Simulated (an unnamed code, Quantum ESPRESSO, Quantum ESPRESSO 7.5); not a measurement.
## Pb(110), 7 layers: vacuum level and surface dipole

Aim: the work function of each face of Pb(110), 7 layers, and how it moves with functional, pseudopotentials and boundary condition.

Main program and level: Quantum ESPRESSO 7.5; plane-wave DFT, PBE, GBRV ultrasoft pseudopotentials (geometry and cross-check by the unnamed code with PAW datasets; geometry under PBE).

The experiments to compare with:

“Anisotropic work function of elemental crystals” (2019, arxiv:1902.07811) quotes from earlier work for Pb (polycrystalline sample, no single face): work function, loosely compared (polycrystalline sample, no single face) 4.25 eV.

### Step 1. The starting structure

The cell holds 7 atoms: 7 Pb. Its edges and angles: a = 4.950 Å, b = 3.500 Å, c = 26.501 Å, α = 90.0°, β = 90.0°, γ = 90.0°. It derives from Pb. Vacuum lies along c.

### Step 2. Geometry from the unnamed code

A relaxation in the unnamed code fixes the structure of this slab for the runs on it.

The input, input.yaml:

```yaml
crystal:
  lattice:
    - [4.95, 0.0, 0.0]
    - [0.0, 3.5001785669, 0.0]
    - [0.0, 0.0, 26.5005357006]
  atoms:
    - { symbol: Pb, position: [0.0, 0.0, 0.3018806899] }
    - { symbol: Pb, position: [0.5, 0.5, 0.3679204599] }
    - { symbol: Pb, position: [0.0, 0.0, 0.43396023] }
    - { symbol: Pb, position: [0.5, 0.5, 0.5] }
    - { symbol: Pb, position: [0.0, 0.0, 0.56603977] }
    - { symbol: Pb, position: [0.5, 0.5, 0.6320795401] }
    - { symbol: Pb, position: [0.0, 0.0, 0.6981193101] }
kpoints:
  mp_grid: { grid: [6, 8, 1] }
hamiltonian:
  xc: pbe
scf:
  occupations: { method: fermi_dirac, width: 0.1 }
  convergence: { dr2_threshold: 1.0e-08 }
efield:
  axis: 3
  dipole_correction: true
  ramp_position: 0.97
  ramp_width: 0.04
relax:
  f_tol: 0.01
  constraints: [{ sites: [2, 3, 4] }]
output:
  write_potential: true
  write_density: true
  volumetric_format: npy
```

The run is started by

```bash
$ dft run input.yaml --threads 4 --pin off --max-ram 8192MiB --backend cpu --events-out ev --progress --plain --runs-dir out
```

Numbers of over 12 decimals in the logs are rounded to 6 here.

Output:

```text
Engine: dft, x86_64-unknown-linux-gnu
Pseudopotentials: kind: paw
Pseudopotential: Pb, paw, valence charge 14, recommended cutoff 420 eV (normal), Pb.paw
Functional definition: PBE
  parameter kappa = 0.804
  parameter beta = 0.066725
  exchange = pbe_x(kappa = kappa, mu = beta*pi^2/3)
  correlation = pbe_c(beta = beta)
Crystal: 7 atoms, lattice volume = 459.145 Å³
Basis set: ecut = 420 eV, 8999 PW (Γ), exchange–correlation on 72×48×360 points (8 copies of the dense FFT grid, shifted against one another)
Bands: 59, of which v1, the nominal top of the filled ones, is band 49 counted from 1 (48 counted from 0)
Symmetry: 4 space group operations
k-points: 20 of 48
Non-local potential: Pb, projectors of the file, l = 0: 2, l = 1: 2, l = 2: 2, l = 3: 2
PAW form: soft (Blöchl's): semilocal exchange-correlation on the pseudo side does not see the compensation charge
PAW one-centre angular grid: Pb, 590 points (default); XC on 64 Gauss nodes
Initial density: superposition of atomic densities (neutral atoms: chi_scale 0, normalization atom), corrected by the library's trained network
Initial wavefunctions: pseudopotential atomic-orbital guess
Functional: x = pbe(κ = 0.804, μ = 0.219515), c = pbe(β = 0.066725)
SCF iter   1: F=—  HF=-83344.116828 eV  |F-HF|=—  |Δ(HF+E_count)|=         —  Δρ=6.06e-4  dr2=7.75e-3  ethr=1.77e-3  p=0.001 e·Å  D=2.92e-4 V/Å  ΔV_dip=-0.01 eV  dr2_dipole=7.79e-5  V_vac-E_F(+/−)=3.54/3.55 eV  ⟨swp⟩=8.2  Hψ=4809  notcnv=0
efield: sawtooth ramp at fractional position 0.9700 (set: `efield.ramp_position`, or a place that a band, a saddle search or an elastic batch's reference lends), width 0.0400; the density the first Hamiltonian is built on has a dipole p = 0.001 e·Å; the dipole correction subtracts the counter field D = 2.92e-4 V/Å, which shifts the + side's vacuum level by -0.01 eV against the − side's; the planar-averaged density in the ramp window peaks in size at 2.3e-5 e/Å³
preconditioner: auto → LDOS  [metal: Δε(μ)=0.113 eV  Ē_g=15.677 eV  σ=0.100 eV  W_gap=0.27  n_scr=64 (ndim 8)  ℏωp=17.2 eV  f_vac=0.483  D(μ)=4.16/eV (n_scr^D=12)  β→1.0]
SCF iter   2: F=—  HF=-83344.121015 eV  |F-HF|=—  |Δ(HF+E_count)|=   4.19e-3  Δρ=3.00e-4  dr2=8.71e-4  ethr=7.91e-6  p=0.000 e·Å  D=2.87e-5 V/Å  ΔV_dip=-0.00 eV  dr2_dipole=2.82e-7  V_vac-E_F(+/−)=3.64/3.64 eV  ⟨swp⟩=2.6  Hψ=2529  notcnv=0  defer=5
SCF iter   3: F=—  HF=-83344.121029 eV  |F-HF|=—  |Δ(HF+E_count)|=   1.40e-5  Δρ=2.07e-4  dr2=2.93e-4  ethr=8.88e-7  p=0.000 e·Å  D=1.14e-5 V/Å  ΔV_dip=-0.00 eV  dr2_dipole=2.35e-7  V_vac-E_F(+/−)=3.66/3.66 eV  ⟨swp⟩=2.0  Hψ=2204  notcnv=0  defer=5
SCF iter   4: F=—  HF=-83344.120947 eV  |F-HF|=—  |Δ(HF+E_count)|=   8.13e-5  Δρ=3.72e-5  dr2=1.10e-5  ethr=2.99e-7  p=0.000 e·Å  D=3.21e-6 V/Å  ΔV_dip=-0.00 eV  dr2_dipole=4.32e-11  V_vac-E_F(+/−)=3.67/3.67 eV  ⟨swp⟩=2.0  Hψ=2161  notcnv=0  defer=5
SCF iter   5: F=—  HF=-83344.120941 eV  |F-HF|=—  |Δ(HF+E_count)|=   6.01e-6  Δρ=1.57e-5  dr2=2.81e-6  ethr=1.12e-8  p=0.000 e·Å  D=1.49e-6 V/Å  ΔV_dip=-0.00 eV  dr2_dipole=1.27e-11  V_vac-E_F(+/−)=3.68/3.68 eV  ⟨swp⟩=2.0  Hψ=2118  notcnv=0  defer=5
SCF iter   6: F=—  HF=-83344.120993 eV  |F-HF|=—  |Δ(HF+E_count)|=   5.21e-5  Δρ=3.75e-6  dr2=1.14e-7  ethr=2.86e-9  p=0.000 e·Å  D=4.17e-7 V/Å  ΔV_dip=-0.00 eV  dr2_dipole=7.36e-10  V_vac-E_F(+/−)=3.68/3.68 eV  ⟨swp⟩=2.0  Hψ=2082  notcnv=0  defer=5
SCF iter   7: F=-83344.120993 eV  HF=-83344.120993 eV  |F-HF|=9.90e-10  |Δ(HF+E_count)|=   1.41e-7  Δρ=7.74e-7  dr2=6.04e-9  ethr=1.02e-11  p=0.000 e·Å  D=9.03e-7 V/Å  ΔV_dip=-0.00 eV  dr2_dipole=5.52e-12  V_vac-E_F(+/−)=3.68/3.68 eV  ⟨swp⟩=7.6  Hψ=8995  notcnv=0
SCF 1 converged in 7 iterations: F = -83344.120993 eV  dr2 = 6.04e-9
  greatest PAW one-centre occupation: 0.979 electrons in one spin orbital (limit 2), on the Pb atom at site 6 (counted from 0), in its partial waves of l = 2
relax step   1: F+E_penalty+E_count = -83344.12099346 eV  Δ(F+E_penalty+E_count) = +0.000e0 eV  max|allowed force component| = 3.537e-1 eV/Å  Δτ_max = 0.0000 Å  (7 SCF iters, accepted)
Initial density: handed on by an earlier stage of this run
Initial wavefunctions: those handed on with the density
iter 1 solved again at ethr=1.96e-5 eV; its pass at ethr=3.10e-3 eV (dr2=1.92e-2 eV) is discarded
SCF iter   1: F=—  HF=-83344.184546 eV  |F-HF|=—  |Δ(HF+E_count)|=         —  Δρ=7.76e-4  dr2=1.79e-2  ethr=1.96e-5  p=0.000 e·Å  D=4.43e-7 V/Å  ΔV_dip=-0.00 eV  dr2_dipole=2.17e-10  V_vac-E_F(+/−)=3.71/3.71 eV  ⟨swp⟩=2.0  Hψ=4203  notcnv=0  defer=3
efield: sawtooth ramp at fractional position 0.9700 (set: `efield.ramp_position`, or a place that a band, a saddle search or an elastic batch's reference lends), width 0.0400; the density the first Hamiltonian is built on has a dipole p = 0.000 e·Å; the dipole correction subtracts the counter field D = 4.43e-7 V/Å, which shifts the + side's vacuum level by -0.00 eV against the − side's; the planar-averaged density in the ramp window peaks in size at 8.1e-7 e/Å³
preconditioner: auto → LDOS  [metal: Δε(μ)=0.059 eV  Ē_g=15.696 eV  σ=0.100 eV  W_gap=0.14  n_scr=64 (ndim 8)  ℏωp=17.2 eV  f_vac=0.485  D(μ)=4.08/eV (n_scr^D=10)  β→1.0]
SCF iter   2: F=—  HF=-83344.183059 eV  |F-HF|=—  |Δ(HF+E_count)|=   1.49e-3  Δρ=1.86e-4  dr2=5.42e-4  ethr=1.83e-5  p=-0.000 e·Å  D=-9.13e-7 V/Å  ΔV_dip=0.00 eV  dr2_dipole=1.30e-8  V_vac-E_F(+/−)=3.72/3.72 eV  ⟨swp⟩=1.9  Hψ=1229  notcnv=0  defer=3
SCF iter   3: F=—  HF=-83344.183109 eV  |F-HF|=—  |Δ(HF+E_count)|=   4.99e-5  Δρ=8.32e-5  dr2=5.86e-5  ethr=5.53e-7  p=0.000 e·Å  D=1.63e-7 V/Å  ΔV_dip=-0.00 eV  dr2_dipole=2.23e-10  V_vac-E_F(+/−)=3.72/3.72 eV  ⟨swp⟩=2.3  Hψ=1923  notcnv=0  defer=3
SCF iter   4: F=—  HF=-83344.183099 eV  |F-HF|=—  |Δ(HF+E_count)|=   9.55e-6  Δρ=3.54e-5  dr2=8.60e-6  ethr=5.98e-8  p=0.000 e·Å  D=3.97e-7 V/Å  ΔV_dip=-0.00 eV  dr2_dipole=2.85e-12  V_vac-E_F(+/−)=3.72/3.72 eV  ⟨swp⟩=2.1  Hψ=2058  notcnv=0  defer=3
SCF iter   5: F=—  HF=-83344.183146 eV  |F-HF|=—  |Δ(HF+E_count)|=   4.66e-5  Δρ=9.58e-6  dr2=6.36e-7  ethr=8.78e-9  p=0.000 e·Å  D=5.06e-7 V/Å  ΔV_dip=-0.00 eV  dr2_dipole=9.81e-13  V_vac-E_F(+/−)=3.72/3.72 eV  ⟨swp⟩=2.1  Hψ=1915  notcnv=0  defer=3
SCF iter   6: F=—  HF=-83344.183146 eV  |F-HF|=—  |Δ(HF+E_count)|=   6.38e-8  Δρ=2.31e-6  dr2=7.61e-8  ethr=6.49e-10  p=0.000 e·Å  D=5.66e-7 V/Å  ΔV_dip=-0.00 eV  dr2_dipole=5.98e-13  V_vac-E_F(+/−)=3.72/3.72 eV  ⟨swp⟩=2.0  Hψ=2082  notcnv=0  defer=3
[...]
preconditioner: auto → LDOS  [metal: Δε(μ)=0.070 eV  Ē_g=15.726 eV  σ=0.100 eV  W_gap=0.17  n_scr=64 (ndim 8)  ℏωp=17.2 eV  f_vac=0.489  D(μ)=3.87/eV (n_scr^D=10)  β→1.0]
SCF iter   2: F=—  HF=-83344.193811 eV  |F-HF|=—  |Δ(HF+E_count)|=   2.27e-4  Δρ=1.97e-4  dr2=7.97e-4  ethr=2.28e-6  p=-0.000 e·Å  D=-8.85e-7 V/Å  ΔV_dip=0.00 eV  dr2_dipole=6.40e-9  V_vac-E_F(+/−)=3.73/3.73 eV  ⟨swp⟩=2.2  Hψ=2185  notcnv=0  defer=12
SCF iter   3: F=—  HF=-83344.193759 eV  |F-HF|=—  |Δ(HF+E_count)|=   5.21e-5  Δρ=7.99e-5  dr2=7.91e-5  ethr=8.13e-7  p=-0.000 e·Å  D=-4.56e-7 V/Å  ΔV_dip=0.00 eV  dr2_dipole=1.72e-9  V_vac-E_F(+/−)=3.73/3.73 eV  ⟨swp⟩=2.0  Hψ=1944  notcnv=0  defer=12
SCF iter   4: F=—  HF=-83344.193743 eV  |F-HF|=—  |Δ(HF+E_count)|=   1.62e-5  Δρ=5.46e-5  dr2=1.98e-5  ethr=8.07e-8  p=0.000 e·Å  D=3.47e-9 V/Å  ΔV_dip=-0.00 eV  dr2_dipole=3.39e-11  V_vac-E_F(+/−)=3.72/3.72 eV  ⟨swp⟩=2.0  Hψ=2143  notcnv=0  defer=12
SCF iter   5: F=—  HF=-83344.193745 eV  |F-HF|=—  |Δ(HF+E_count)|=   2.86e-6  Δρ=1.47e-5  dr2=1.33e-6  ethr=2.02e-8  p=0.000 e·Å  D=2.09e-7 V/Å  ΔV_dip=-0.00 eV  dr2_dipole=7.61e-13  V_vac-E_F(+/−)=3.72/3.72 eV  ⟨swp⟩=2.0  Hψ=2003  notcnv=0  defer=12
SCF iter   6: F=—  HF=-83344.193792 eV  |F-HF|=—  |Δ(HF+E_count)|=   4.65e-5  Δρ=3.92e-6  dr2=1.04e-7  ethr=1.36e-9  p=0.000 e·Å  D=2.84e-7 V/Å  ΔV_dip=-0.00 eV  dr2_dipole=3.27e-13  V_vac-E_F(+/−)=3.72/3.72 eV  ⟨swp⟩=2.0  Hψ=2084  notcnv=0  defer=12
SCF iter   7: F=-83344.193792 eV  HF=-83344.193792 eV  |F-HF|=3.29e-9  |Δ(HF+E_count)|=   4.25e-9  Δρ=6.98e-7  dr2=4.16e-9  ethr=1.02e-11  p=0.000 e·Å  D=2.93e-7 V/Å  ΔV_dip=-0.00 eV  dr2_dipole=1.89e-13  V_vac-E_F(+/−)=3.72/3.72 eV  ⟨swp⟩=8.2  Hψ=9375  notcnv=0
SCF 3 converged in 7 iterations: F = -83344.193792 eV  dr2 = 4.16e-9
  greatest PAW one-centre occupation: 0.978 electrons in one spin orbital (limit 2), on the Pb atom at site 0 (counted from 0), in its partial waves of l = 2
relax step   3: F+E_penalty+E_count = -83344.19379187 eV  Δ(F+E_penalty+E_count) = -1.065e-2 eV  max|allowed force component| = 1.193e-2 eV/Å  Δτ_max = 0.0602 Å  (7 SCF iters, accepted)
SCF iter   1: F=—  HF=-83344.193881 eV  |F-HF|=—  |Δ(HF+E_count)|=         —  Δρ=8.65e-5  dr2=1.33e-4  ethr=6.10e-7  p=0.000 e·Å  D=3.58e-7 V/Å  ΔV_dip=-0.00 eV  dr2_dipole=5.35e-12  V_vac-E_F(+/−)=3.72/3.72 eV  ⟨swp⟩=3.5  Hψ=2924  notcnv=0  defer=13
efield: sawtooth ramp at fractional position 0.9700 (set: `efield.ramp_position`, or a place that a band, a saddle search or an elastic batch's reference lends), width 0.0400; the density the first Hamiltonian is built on has a dipole p = 0.000 e·Å; the dipole correction subtracts the counter field D = 3.58e-7 V/Å, which shifts the + side's vacuum level by -0.00 eV against the − side's; the planar-averaged density in the ramp window peaks in size at 8.9e-7 e/Å³
preconditioner: auto → LDOS  [metal: Δε(μ)=0.083 eV  Ē_g=15.719 eV  σ=0.100 eV  W_gap=0.20  n_scr=64 (ndim 8)  ℏωp=17.2 eV  f_vac=0.489  D(μ)=3.88/eV (n_scr^D=10)  β→1.0]
SCF iter   2: F=—  HF=-83344.193870 eV  |F-HF|=—  |Δ(HF+E_count)|=   1.13e-5  Δρ=2.33e-5  dr2=2.75e-6  ethr=1.36e-7  p=0.000 e·Å  D=5.92e-7 V/Å  ΔV_dip=-0.00 eV  dr2_dipole=5.79e-11  V_vac-E_F(+/−)=3.72/3.72 eV  ⟨swp⟩=1.4  Hψ=1373  notcnv=0  defer=13
SCF iter   3: F=—  HF=-83344.193906 eV  |F-HF|=—  |Δ(HF+E_count)|=   3.62e-5  Δρ=1.64e-5  dr2=2.22e-6  ethr=2.81e-9  p=0.000 e·Å  D=4.36e-7 V/Å  ΔV_dip=-0.00 eV  dr2_dipole=1.24e-11  V_vac-E_F(+/−)=3.72/3.72 eV  ⟨swp⟩=2.8  Hψ=2230  notcnv=0  defer=13
SCF iter   4: F=—  HF=-83344.193906 eV  |F-HF|=—  |Δ(HF+E_count)|=   4.57e-7  Δρ=2.81e-6  dr2=4.17e-8  ethr=2.26e-9  p=0.000 e·Å  D=4.00e-7 V/Å  ΔV_dip=-0.00 eV  dr2_dipole=3.05e-12  V_vac-E_F(+/−)=3.72/3.72 eV  ⟨swp⟩=2.0  Hψ=2136  notcnv=0  defer=13
SCF iter   5: F=-83344.193906 eV  HF=-83344.193906 eV  |F-HF|=8.88e-10  |Δ(HF+E_count)|=   5.30e-8  Δρ=7.31e-7  dr2=3.87e-9  ethr=1.02e-11  p=0.000 e·Å  D=3.52e-7 V/Å  ΔV_dip=-0.00 eV  dr2_dipole=6.13e-14  V_vac-E_F(+/−)=3.72/3.72 eV  ⟨swp⟩=9.8  Hψ=8303  notcnv=0
SCF 4 converged in 5 iterations: F = -83344.193906 eV  dr2 = 3.87e-9
relax step   4: F+E_penalty+E_count = -83344.19390595 eV  Δ(F+E_penalty+E_count) = -1.141e-4 eV  max|allowed force component| = 1.266e-3 eV/Å  Δτ_max = 0.0092 Å  (5 SCF iters, accepted)
NSCF: frozen V_eff on 20 k-points
the band table was solved once a step of the walk had ended and its energy, with any forces and stress, was formed, with the checks that follow a solve (5342 applications of the Hamiltonian). They found nothing against the state; the energy, forces and stress were not computed again (output.eigenvalues in the input reference)
WARN: The output density's exchange-correlation potential varies sharply where the density is thin. Do not read a vacuum level from v_tot or v_xc, or from such a field of the output density. On a cell that repeats whose density bears no net charge and no dipole along the vacuum's axis use v_es (v_loc + v_h of the components); under efield.dipole_correction with no amplitude use v_es + v_field, which holds any externa [...]
SCF converged after 5 iterations
Free energy (F): -83344.193906 eV
Harris-Foulkes:  -83344.193906 eV  (|F-HF|=8.88e-10)
Internal energy: -83344.063855 eV  (E = F + TS)
E sigma→0 (E₀):  -83344.128881 eV
Entropy (-TS):   -0.130051 eV (-18.579 meV/atom)
Fermi energy:    3.069648 eV
Dipole field:    D = 0.000000 V/Å  (p = 0.000000 e·Å, saw-weighted, corrected)
Work function:   Φ+ = 3.7208 eV   Φ− = 3.7208 eV
Levels:          The Fermi level and band energies are counted from a zero that moves with the ramp; work functions are not
--- Per-component energies (eV) ---
  E_band       = -1026.395665
  E_kinetic    = 2020.558202
  E_local      = -71888.753524  (includes V_loc(G=0)·N_el)
  E_nonlocal   = 2446.760029
  E_hartree    = 34831.897234
  E_xc         = -1543.498375
  E_vxc        = -924.778293  (∫ρ·V_xc dr)
  E_paw        = -72839.364232  (= ΣΔE_a)
  E_vpaw       = -2343.975106  (= ΣTr[D̂ρ^β])
  E_aug_tail   = 0.000345  (compensation charges beyond the density's cutoff)
  E_efield     = 0.000000  (sawtooth field / dipole correction)
  E_vefield    = -0.000003  (∫n·V_field dr)
  E_ewald      = 23628.336466
  E_smearing   = -0.130051  (= −TS)
  E_closure    = 0.000000  (closes the sum)
  Σ components = -83344.193906   (vs F -83344.193906, Δ=0.00e0)
--- Forces (eV/Å), atoms counted from 1 ---
  atom   1  Pb     0.00000000     0.00000000     0.00126603
  atom   2  Pb     0.00000000     0.00000000     0.00069190
  atom   3  Pb     0.00000000     0.00000000    -0.21899369
  atom   4  Pb     0.00000000     0.00000000     0.00000001
  atom   5  Pb     0.00000000     0.00000000     0.21899381
  atom   6  Pb     0.00000000     0.00000000    -0.00069190
  atom   7  Pb     0.00000000     0.00000000    -0.00126610
  max |Σ_I F_I| component: 5.03e-8 eV/Å
--- Band table (eV; the first three rows and the last of 20) ---
  k-point 0: bands = [... 45 lower, 1.7523, 1.8067, 2.9672, 3.0076, 3.6328, 4.2990, 5.0298, 5.4098, ... 6 higher]
  k-point 1: bands = [... 45 lower, 1.8466, 2.0251, 2.9898, 3.1433, 3.8089, 3.9443, 4.4791, 4.5632, ... 6 higher]
  k-point 2: bands = [... 45 lower, 1.6954, 1.9831, 2.4326, 2.6579, 3.3472, 3.4577, 3.9708, 4.2940, ... 6 higher]
  k-point 19: bands = [... 45 lower, -0.1809, 0.6828, 0.7036, 1.7315, 2.2422, 2.5095, 3.5030, 3.6986, ... 6 higher]
--- Relaxed structure (4 steps of the walk, 4 accepted, 0 SCFs on fresh bases) ---
  F+E_penalty+E_count = -83344.19390595 eV   max|allowed force component| = 1.266e-3 eV/Å
  atoms:
    - { symbol: Pb, position: [0.0, 0.0, 0.305859] }
    - { symbol: Pb, position: [0.5, 0.5, 0.362805] }
    - { symbol: Pb, position: [0.0, 0.0, 0.433960] }
    - { symbol: Pb, position: [0.5, 0.5, 0.500000] }
    - { symbol: Pb, position: [0.0, 0.0, 0.566040] }
    - { symbol: Pb, position: [0.5, 0.5, 0.637195] }
    - { symbol: Pb, position: [0.0, 0.0, 0.694141] }
```

Run time: 66 s. Hardware: 4 threads of Intel Xeon Platinum 8259CL at 2.50GHz (Skylake/Cascade Lake), shared host; peak memory 1.1 GiB.

Relaxation path:

```
step  energy less that of the first step (eV)  largest force component (eV/Å)
   1                                   0.0000                          0.3537
   2                                  -0.0622                          0.1143
   3                                  -0.0728                          0.0119
   4                                  -0.0729                          0.0013
```

The atoms that moved most (Å):

```
atom     dx     dy      dz  length
 Pb6  0.000  0.000   0.136   0.136
 Pb2  0.000  0.000  -0.136   0.136
 Pb1  0.000  0.000   0.105   0.105
 Pb7  0.000  0.000  -0.105   0.105
```

The relaxation lowers the energy by 10 meV an atom. Held were the atoms numbered 3, 4 and 5; the forces quoted are those on the free ones.

This step gave:

- free energy: -83344.1939 eV
- energy at zero smearing: -83344.1289 eV
- smearing term TS: 0.1301 eV
- Fermi energy: 3.070 eV
- symmetry operations: 4
- work function of the upper face: 3.721 eV
- work function of the lower face: 3.721 eV
- dipole along the normal: 3.35e-7 e·Å

[end of part 1 of 7]

[Logs are printed without paths, hosts, clocks, repeated set-up lines and the standing remarks that a program may print on its own settings, such as how far it seeks lower states.]

[Hosts, paths, dates, database ids (printed as entryN), source tags and the programs' standing remarks are cut or masked in the printed files.]

[Maps of the electrostatic potential energy from the unnamed code leave out the sawtooth potential of an applied field or a dipole correction, so their vacuum need not be flat; planar profiles and work functions include it.]
